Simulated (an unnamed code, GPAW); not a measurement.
# Polarisability and absorbance of two-dimensional BiAs (model structure), part 2 of 2

Aim: how much light one layer of BiAs (model structure) absorbs, and at which energies. The structure is a model built here, which may or may not match a known phase. The cell is first relaxed with the unnamed code.

GPAW 26.7.0; DFT, PBE, plane-wave PAW (GPAW data sets), scalar-relativistic, RPA, optical limit.

So far: The structure; Relaxation.

### Step 3. Ground state

The self-consistent density comes first; it also tells whether there is a gap, which decides the occupations and the need for a Drude term.

This step: DFT, PBE, plane-wave PAW (GPAW data sets), scalar-relativistic, ground state (GPAW 26.7.0).

The cell differs from the one that the last finished run ended in (c 26.672 → 17.392 Å).

The input, gs.py:

```python
from ase import Atoms
from ase.dft.bandgap import bandgap
from gpaw import GPAW, PW, FermiDirac

atoms = Atoms(['Bi', 'As'],
              cell=[[4.004642134691, -0.000000000029, 0.000000000000],
                    [2.002321067370, 3.468121821693, 0.000000000000],
                    [0.000000000000, 0.000000000000, 17.392223070000]],
              scaled_positions=[[0.666666666667, 0.666666666667, 0.544438812700],
                                [0.000000000000, 0.000000000000, 0.455561187300]],
              pbc=[True, True, False])
atoms.calc = GPAW(mode=PW(450), xc='PBE', kpts={'size': (7, 7, 1), 'gamma': True},
                  occupations=FermiDirac(0.05), maxiter=150, txt='gs.txt')
print('energy (eV)', atoms.get_potential_energy())
print('Fermi level (eV)', atoms.calc.get_fermi_level())
print('valence electrons', atoms.calc.get_number_of_electrons())
print('gap (eV)', bandgap(atoms.calc, output=None)[0])
print('direct gap (eV)', bandgap(atoms.calc, direct=True, output=None)[0])
atoms.calc.write('gs.gpw')
```

Started as:

```sh
> OMP_NUM_THREADS=1 python gs.py
```

Numbers of over 12 decimals in the logs are rounded to 6 here.

The program printed:

```text
__  _  _
 | _ |_)|_||  |
 |__||  | ||/\| - 26.7.0

Versions:
  Python: 3.12.14
  ASE:    3.29.0
  Numpy:  2.5.5
  Scipy:  1.18.1
  Libxc:  7.0.0

Input parameters:
  mode=PW(ecut=450.000000),
  kpts=MonkhorstPack(size=(7, 7, 1), gamma=True),
  maxiter=150,
  occupations=Occupations(name='fermi-dirac', width=0.05, fixmagmom=False),
  xc=XC(name='PBE')

Diagonalizing LCAO Hamiltonian
Converting LCAO to pw mode

                   Bi

       As

Atoms  # Å, Bohr magnetons
|   | symbol |        x |        y |        z |    initial magnetic moments |
| 0 |     Bi | 4.004642 | 2.312081 | 9.469001 | ( 0.0000,  0.0000,  0.0000) |
| 1 |     As | 0.000000 | 0.000000 | 7.923222 | ( 0.0000,  0.0000,  0.0000) |

Unit cell  # Å
| periodic |        x |         y |         z |   lengths |    angles |
|      yes | 4.004642 | -0.000000 |  0.000000 |  4.004642 | 90.000000 |
|      yes | 2.002321 |  3.468122 |  0.000000 |  4.004642 | 90.000000 |
|       no | 0.000000 |  0.000000 | 17.392223 | 17.392223 | 60.000000 |

Number of symmetries: 6
Symmetry operations  # r_c * U_cc + t_c -> r_c
|   | kind |            matrix            |
| 0 |  E   |  1, 0, 0,  0, 1, 0,  0, 0, 1 |
| 1 |  σ   |  1,-1, 0,  0,-1, 0,  0, 0, 1 |
| 2 |  σ   |  0, 1, 0,  1, 0, 0,  0, 0, 1 |
| 3 |  C3  |  0,-1, 0,  1,-1, 0,  0, 0, 1 |
| 4 |  C3  | -1, 1, 0, -1, 0, 0,  0, 0, 1 |
| 5 |  σ   | -1, 0, 0, -1, 1, 0,  0, 0, 1 |

BZ-sampling:
  Number of BZ points: 49
  Number of IBZ points: 8

  Monkhorst-Pack size: [7, 7, 1]
  Monkhorst-Pack shift: [0, 0, 0]

K-points  # in reciprocal-cell coordinates
|   |                                coordinates |     weight |
| 0 | (  0.00000000,   0.00000000,   0.00000000) | 0.02040816 |
| 1 | (  0.14285714,   0.14285714,   0.00000000) | 0.12244898 |
| 2 | (  0.28571429,   0.14285714,   0.00000000) | 0.12244898 |
| 3 | (  0.28571429,   0.28571429,   0.00000000) | 0.12244898 |
| 4 | (  0.42857143,  -0.28571429,   0.00000000) | 0.12244898 |
| 5 | (  0.42857143,  -0.14285714,   0.00000000) | 0.12244898 |
| 6 | (  0.42857143,   0.28571429,   0.00000000) | 0.24489796 |
| 7 | (  0.42857143,   0.42857143,   0.00000000) | 0.12244898 |

Plane wave coefficients: 5264
Cutoff: 450.000000 eV

Spin-components: 1 (collinear spins)
Bands:           13
Projectors:      11
Spin-degeneracy: 2
Datatype:        complex128

Parallelization:
  kpt:    1
  domain: 1
  band:   1

Density:
  Valence electrons: 20.0
  Components: 1
  Grid points: [20 20 90]
  Charge: 0.0  # |e|

Potential:
  Grid points: [20 20 90]

species:
  Bi:
    name:    Bismuth
    id:
    Z:       83.0
    valence: 15
    core:    68
    charge:  0.0  # [|e|]
    compensation charges:
      type: gauss
      rc: 0.38  # [Å]
      lmax: 2
    cutoffs:
      filter: 2.23  # [Å]
      core: 2.33  # [Å]
    projectors
    | kind |    occ | energy [eV] | rcut [Å] |
    |   6s |  2.000 |     -14.385 |    1.286 |
    |   6p |  3.000 |      -4.580 |    1.275 |
    |   5d | 10.000 |     -27.119 |    1.349 |
    |    s |        |      12.827 |    1.286 |
    |    p |        |      22.631 |    1.275 |
    |    d |        |       0.093 |    1.349 |

    Using partial waves for Bi as LCAO basis

  As:
    name:    Arsenic
    id:
    Z:       33.0
    valence: 5
    core:    28
    charge:  0.0  # [|e|]
    compensation charges:
      type: gauss
      rc: 0.33  # [Å]
      lmax: 2
    cutoffs:
      filter: 1.87  # [Å]
      core: 2.96  # [Å]
    projectors
    | kind |    occ | energy [eV] | rcut [Å] |
    |   4s |  2.000 |     -14.487 |    1.058 |
    |   4p |  3.000 |      -5.196 |    1.058 |
    |    s |        |      12.725 |    1.058 |
    |    p |        |      22.016 |    1.058 |
    |    d |        |       0.000 |    1.058 |

    Using partial waves for As as LCAO basis

Reference energy: -646351.356553  # eV

eigensolver:
  PPCG
  Converge bands: occupied
  niter=2

density mixing:
  MSR1-Mixer
  Pratt-step length: 0.05
  Maximum mixing coefficient: 0.75
  Old densities: 10
  SVD Regularization: 0.005
  Good broyden scale: 1.0
  Trust region scale: 1.0
  Backstep threshold: 4.0
  History deletion threshold: 6.0
  Fourier metric: weight=20.0, sigma=0.015

occupation numbers:
  Fermi-Dirac:
    width: 0.0500  # eV

poisson solver:
  ecut: 3600.000000  # eV

xc functional:
  name: PBE with 2 nearest neighbor stencil

convergence criteria:
- Maximum [total energy] change in last 3 cyles: 0.0005 eV / valence electron
- Maximum integral of absolute [dens]ity change: 0.0001 electrons / valence electron
- Maximum integral of absolute [eigenst]ate change: 4e-08 eV^2 / valence electron
maximum number of iterations: 150

SCF iterations
|iter     |      energy | eigst |  dens |
|iter:   1||   -9.299630 | -0.40 |       |
|iter:   2||   -9.222832 | -1.94 | -1.23 |
|iter:   3||   -9.146150 | -2.73 | -1.31 |
|iter:   4||   -9.141295 | -2.75 | -1.58 |
|iter:   5||   -9.142249c| -3.47 | -2.31 |
|iter:   6||   -9.142370c| -4.28 | -2.77 |
|iter:   7||   -9.142418c| -4.74 | -3.30 |
|iter:   8||   -9.142421c| -5.61 | -3.95 |
|iter:   9||   -9.142422c| -6.22 | -4.51c|
|iter:  10||   -9.142422c| -6.84 | -4.84c|
|iter:  11||   -9.142422c| -7.55c| -5.16c|

Converged in 11 steps
Energy contributions relative to reference atoms: (reference = -646351.356553)

Energy contributions:
  Kinetic:          22.220280
  Coulomb:         -21.686548
  Zero:             -1.503055
  External:          0.000000
  Xc:               -8.173099
  Entropy:          -0.000001
  Spinorbit:         0.000000
  ----------------------------
  Free energy:      -9.142423
  Extrapolated:     -9.142422

dipole moment: (-17.444885, -10.071809, 0.097517)  # |e|*Ang

Fermi level: -1.792
Eigenvalues  # (at kpt = [0.000, 0.000, 0.000])
| band index |      eig [eV] | occ [0-2] |
|          0 |       -24.841 |     2.000 |
|        ... |               |           |
|          2 |       -24.775 |     2.000 |
|          3 |       -24.775 |     2.000 |
|          4 |       -24.768 |     2.000 |
|          5 |       -14.892 |     2.000 |
|          6 |        -9.894 |     2.000 |
|          7 |        -2.838 |     2.000 |
|          8 |        -2.356 |     2.000 |
|          9 |        -2.356 |     2.000 |
|         10 |        -1.261 |     0.000 |
|         11 |         0.894 |     0.000 |
|         12 |         0.894 |     0.000 |

Gap: 1.095 eV
Transition (v -> c):
  (s=0, k=0, n=9, [0.00, 0.00, 0.00]) -> (s=0, k=0, n=10, [0.00, 0.00, 0.00])
No difference between direct/indirect transitions
vacuum-level: 2.495  # V

--- standard output ---
energy (eV) -9.142422
Fermi level (eV) -1.791680
valence electrons 20.0
gap (eV) 1.094532
direct gap (eV) 1.094532
```

Read-outs, printed or worked out from the files:

- energy: -9.142 eV
- Fermi energy: -1.792 eV
- gap on the k-mesh: 1.095 eV
- direct gap on the mesh: 1.095 eV
- electrons: 20

There is a gap, 1.09 eV on this mesh (points off the mesh can give less), so no carriers' term is needed.

### Step 4. Bands for the response

At the fixed density, many empty bands are solved on the mesh of the response, since the spectrum sums over them.

This step: DFT, PBE, plane-wave PAW (GPAW data sets), scalar-relativistic, bands at fixed density (GPAW 26.7.0).

The input, nscf.py:

```python
from ase.dft.bandgap import bandgap
from gpaw import GPAW, FermiDirac

calc = GPAW('gs.gpw').fixed_density(kpts={'size': (18, 18, 1), 'gamma': True}, nbands=51, convergence={'bands': 45},
                                    occupations=FermiDirac(0.001), txt='nscf.txt')
print('gap (eV)', bandgap(calc, output=None)[0])
print('direct gap (eV)', bandgap(calc, direct=True, output=None)[0])
print('top band over the Fermi level (eV)', min(calc.get_eigenvalues(kpt=k)[44] for k in range(len(calc.get_ibz_k_points()))) - calc.get_fermi_level())
calc.write('full.gpw', mode='all')
```

Started as:

```sh
> OMP_NUM_THREADS=1 python nscf.py
```

The program printed:

```text
Diagonalizing LCAO Hamiltonian
Converting LCAO to pw mode
convergence criteria:
- Maximum integral of absolute [eigenst]ate change: 4e-08 eV^2 / valence electron
maximum number of iterations: 150

SCF iterations
|iter     |      energy | eigst |  dens |
|iter:   1||             | +3.57 |       |
|iter:   2||             | +2.09 |       |
|iter:   3||             | +1.02 |       |
|iter:   4||             | -0.16 |       |
|iter:   5||             | -1.26 |       |
|iter:   6||             | -2.18 |       |
|iter:   7||             | -3.05 |       |
|iter:   8||             | -3.78 |       |
|iter:   9||             | -4.50 |       |
|iter:  10||             | -5.16 |       |
|iter:  11||             | -5.80 |       |
|iter:  12||             | -6.38 |       |
|iter:  13||             | -6.95 |       |
|iter:  14||             | -7.51c|       |
SCF steps: 14
  __  _  _
 | _ |_)|_||  |
 |__||  | ||/\| - 26.7.0

Versions:
  Python: 3.12.14
  ASE:    3.29.0
  Numpy:  2.5.5
  Scipy:  1.18.1
  Libxc:  7.0.0

Input parameters:
  mode=PW(ecut=450.000000),
  convergence={'bands': 45},
  gpts=array([20, 20, 90]),
  kpts=MonkhorstPack(size=(18, 18, 1), gamma=True),
  maxiter=150,
  nbands=51,
  occupations=Occupations(name='fermi-dirac', width=0.001, fixmagmom=False),
  parallel={},
  xc=XC(name='PBE')

--- standard output ---
gap (eV) 1.094532
direct gap (eV) 1.094532
top band over the Fermi level (eV) 16.607934
```

### Step 5. Dielectric function, RPA

Transitions between filled and empty bands, summed over the zone, give the optical response, so mesh, band count and broadening shape it.

The induced potential is part of this response.

This step: DFT, PBE, plane-wave PAW (GPAW data sets), scalar-relativistic, RPA, optical limit (GPAW 26.7.0).

The input, df.py:

```python
from gpaw.response.df import DielectricFunction

df = DielectricFunction('full.gpw', frequencies={'type': 'nonlinear', 'domega0': 0.03, 'omega2': 8},
                        ecut=50,
                        eta=0.2,
                        nbands=45,
                        truncation='2D',
                        txt='df.txt')
for direction in ['x', 'z']:
    df.get_polarizability(xc='RPA', direction=direction, filename=f'df_{direction}.csv')
```

Started as:

```sh
> OMP_NUM_THREADS=1 python df.py
```

The program printed:

```text
Using integrator: PointIntegrator
NonLinearFrequencyDescriptor(from 0.000 to 41.107 eV, 439 points)
Nonperiodic BCs:  [False False  True]
Using integrator: PointIntegrator
NonLinearFrequencyDescriptor(from 0.000 to 41.107 eV, 439 points)
Nonperiodic BCs:  [False False  True]

Calculating chi0 body with:
    Ground state adapter containing:
    Number of spins: 1
    Number of kpoints: 324
    Number of irreducible kpoints: 37
    Number of completely occupied states: 10
    Number of partially occupied states: 10

    Linear response parametrization:
    q_c: [0.0, 0.0, 0.0]
    Number of frequency points: 439
    Planewave cutoff: 50.0
    Number of bands: 45
    Number of planewaves: 189
    Broadening (eta): 0.2

Integrating chi0 body.

Symmetries of q_c:
    Direct symmetries (Uq -> q): 6
    Indirect symmetries (TUq -> q): 6
In total 12 allowed symmetries.

37 groups of equivalent kpoints. 88.580247% reduction.

Integral kind: spectral function

Calculating chi0 optical extensions with:
    Ground state adapter containing:
    Number of spins: 1
    Number of kpoints: 324
    Number of irreducible kpoints: 37
    Number of completely occupied states: 10
    Number of partially occupied states: 10

    Linear response parametrization:
    Number of frequency points: 439
    Planewave cutoff: 50.0
    Number of bands: 45
    Number of planewaves: 189
    Broadening (eta): 0.2
Integrating chi0 head and wings.

Symmetries of q_c:
    Direct symmetries (Uq -> q): 6
    Indirect symmetries (TUq -> q): 6
In total 12 allowed symmetries.

37 groups of equivalent kpoints. 88.580247% reduction.

Integral kind: spectral function wings
```

This step gave:

- static polarisability along x: 5.632 Å

Sum at mesh points, not converged in k; values under the direct gap are tails of Lorentzian lines. Table of absorbance of the free sheet, E ∥ x by photon energy; read off at these points:

```
photon energy (eV)  absorbance of the free sheet, E ∥ x (%)
              0.00                                        0
              0.50                                   0.0938
              1.00                                     1.07
              1.50                                     2.75
              2.00                                     5.83
              2.50                                     10.4
              2.62                                     11.0
              3.00                                     9.99
              3.50                                     12.3
              4.00                                     10.3
              4.50                                     10.8
              5.00                                     9.34
              5.50                                     8.06
              6.00                                     5.11
              6.50                                     4.31
              7.00                                     3.91
              7.50                                     3.92
              8.00                                     3.86
              8.50                                     2.91
              9.00                                     2.72
              9.50                                     3.10
             10.00                                     3.03
             10.50                                     2.45
             11.00                                     2.29
             11.50                                     2.05
             12.00                                     2.13
             12.50                                     1.80
             13.00                                     1.79
             13.50                                     1.64
             14.00                                     1.68
             14.50                                     1.63
             15.00                                     1.84
             15.50                                     1.78
             16.00                                     2.24
             16.13                                     2.63
             16.50                                     2.14
```

Sum at mesh points, not converged in k; values under the direct gap are tails of Lorentzian lines. Im polarisability per area against photon energy; read off at these points:

```
photon energy (eV)  E ∥ x (Å)  E ∥ z (Å)
              0.00          0          0
              0.50      0.295     6.9e-4
              1.00       1.70    0.00160
              1.50       2.96    0.00384
              2.00       4.88     0.0111
              2.50       7.32     0.0185
              2.59       7.43     0.0170
              3.00       5.83     0.0131
              3.50       6.32     0.0233
              4.00       4.51     0.0254
              4.50       4.24     0.0401
              5.00       3.25     0.0775
              5.50       2.51      0.117
              6.00       1.41     0.0859
              6.50       1.09     0.0532
              7.00      0.914     0.0453
              7.50      0.854     0.0573
              8.00      0.788     0.0940
              8.50      0.554      0.165
              9.00      0.489      0.160
              9.50      0.529      0.162
             10.00      0.492      0.167
             10.50      0.377      0.165
             11.00      0.334      0.198
             11.50      0.287      0.230
             12.00      0.285      0.272
             12.50      0.231      0.305
             13.00      0.221      0.350
             13.50      0.194      0.487
             14.00      0.192      0.531
             14.50      0.179      0.516
             15.00      0.197      0.440
             15.50      0.184      0.449
             16.00      0.225      0.563
             16.50      0.208      0.842
```

The absorbance of the free sheet, E ∥ x has its highest peak at 3.47 eV. 

### Step 6. What came out

```yaml
static_polarisability_along_x: 5.63 Å
```

At this level (PBE, RPA) the BiAs sheet has a static in-plane polarisability of 5.63 Å and absorbs 9.1 % of green light at normal incidence. On the mesh the gap is 1.09 eV and the least direct gap 1.09 eV. Excitons and phonon-assisted transitions are missing; PBE gaps are as a rule too small, which pulls the onset down and the polarisability up, while the missing spin-orbit coupling works the other way with such heavy atoms. Spin-orbit coupling is left out although heavy atoms are present. The curves end at 17 eV, about where the summed bands run out. GPAW gives the polarisability directly, with the Coulomb interaction cut off across the sheet. The sum runs over mesh points 0.10 Å⁻¹ apart with no interpolation, so peaks are partly noise of the mesh; over so small a direct gap single mesh points weigh heavily, so ε∞, n and their changes from run to run can be far off.

[Machine, clock and banner lines and Python warnings are left out of the logs.]

[Logs are printed without paths, hosts, clocks, repeated set-up lines and the standing remarks that a program may print on its own settings, such as how far it seeks lower states.]

[Hosts, paths, dates, database ids (printed as entryN), source tags and the programs' standing remarks are cut or masked in the printed files.]
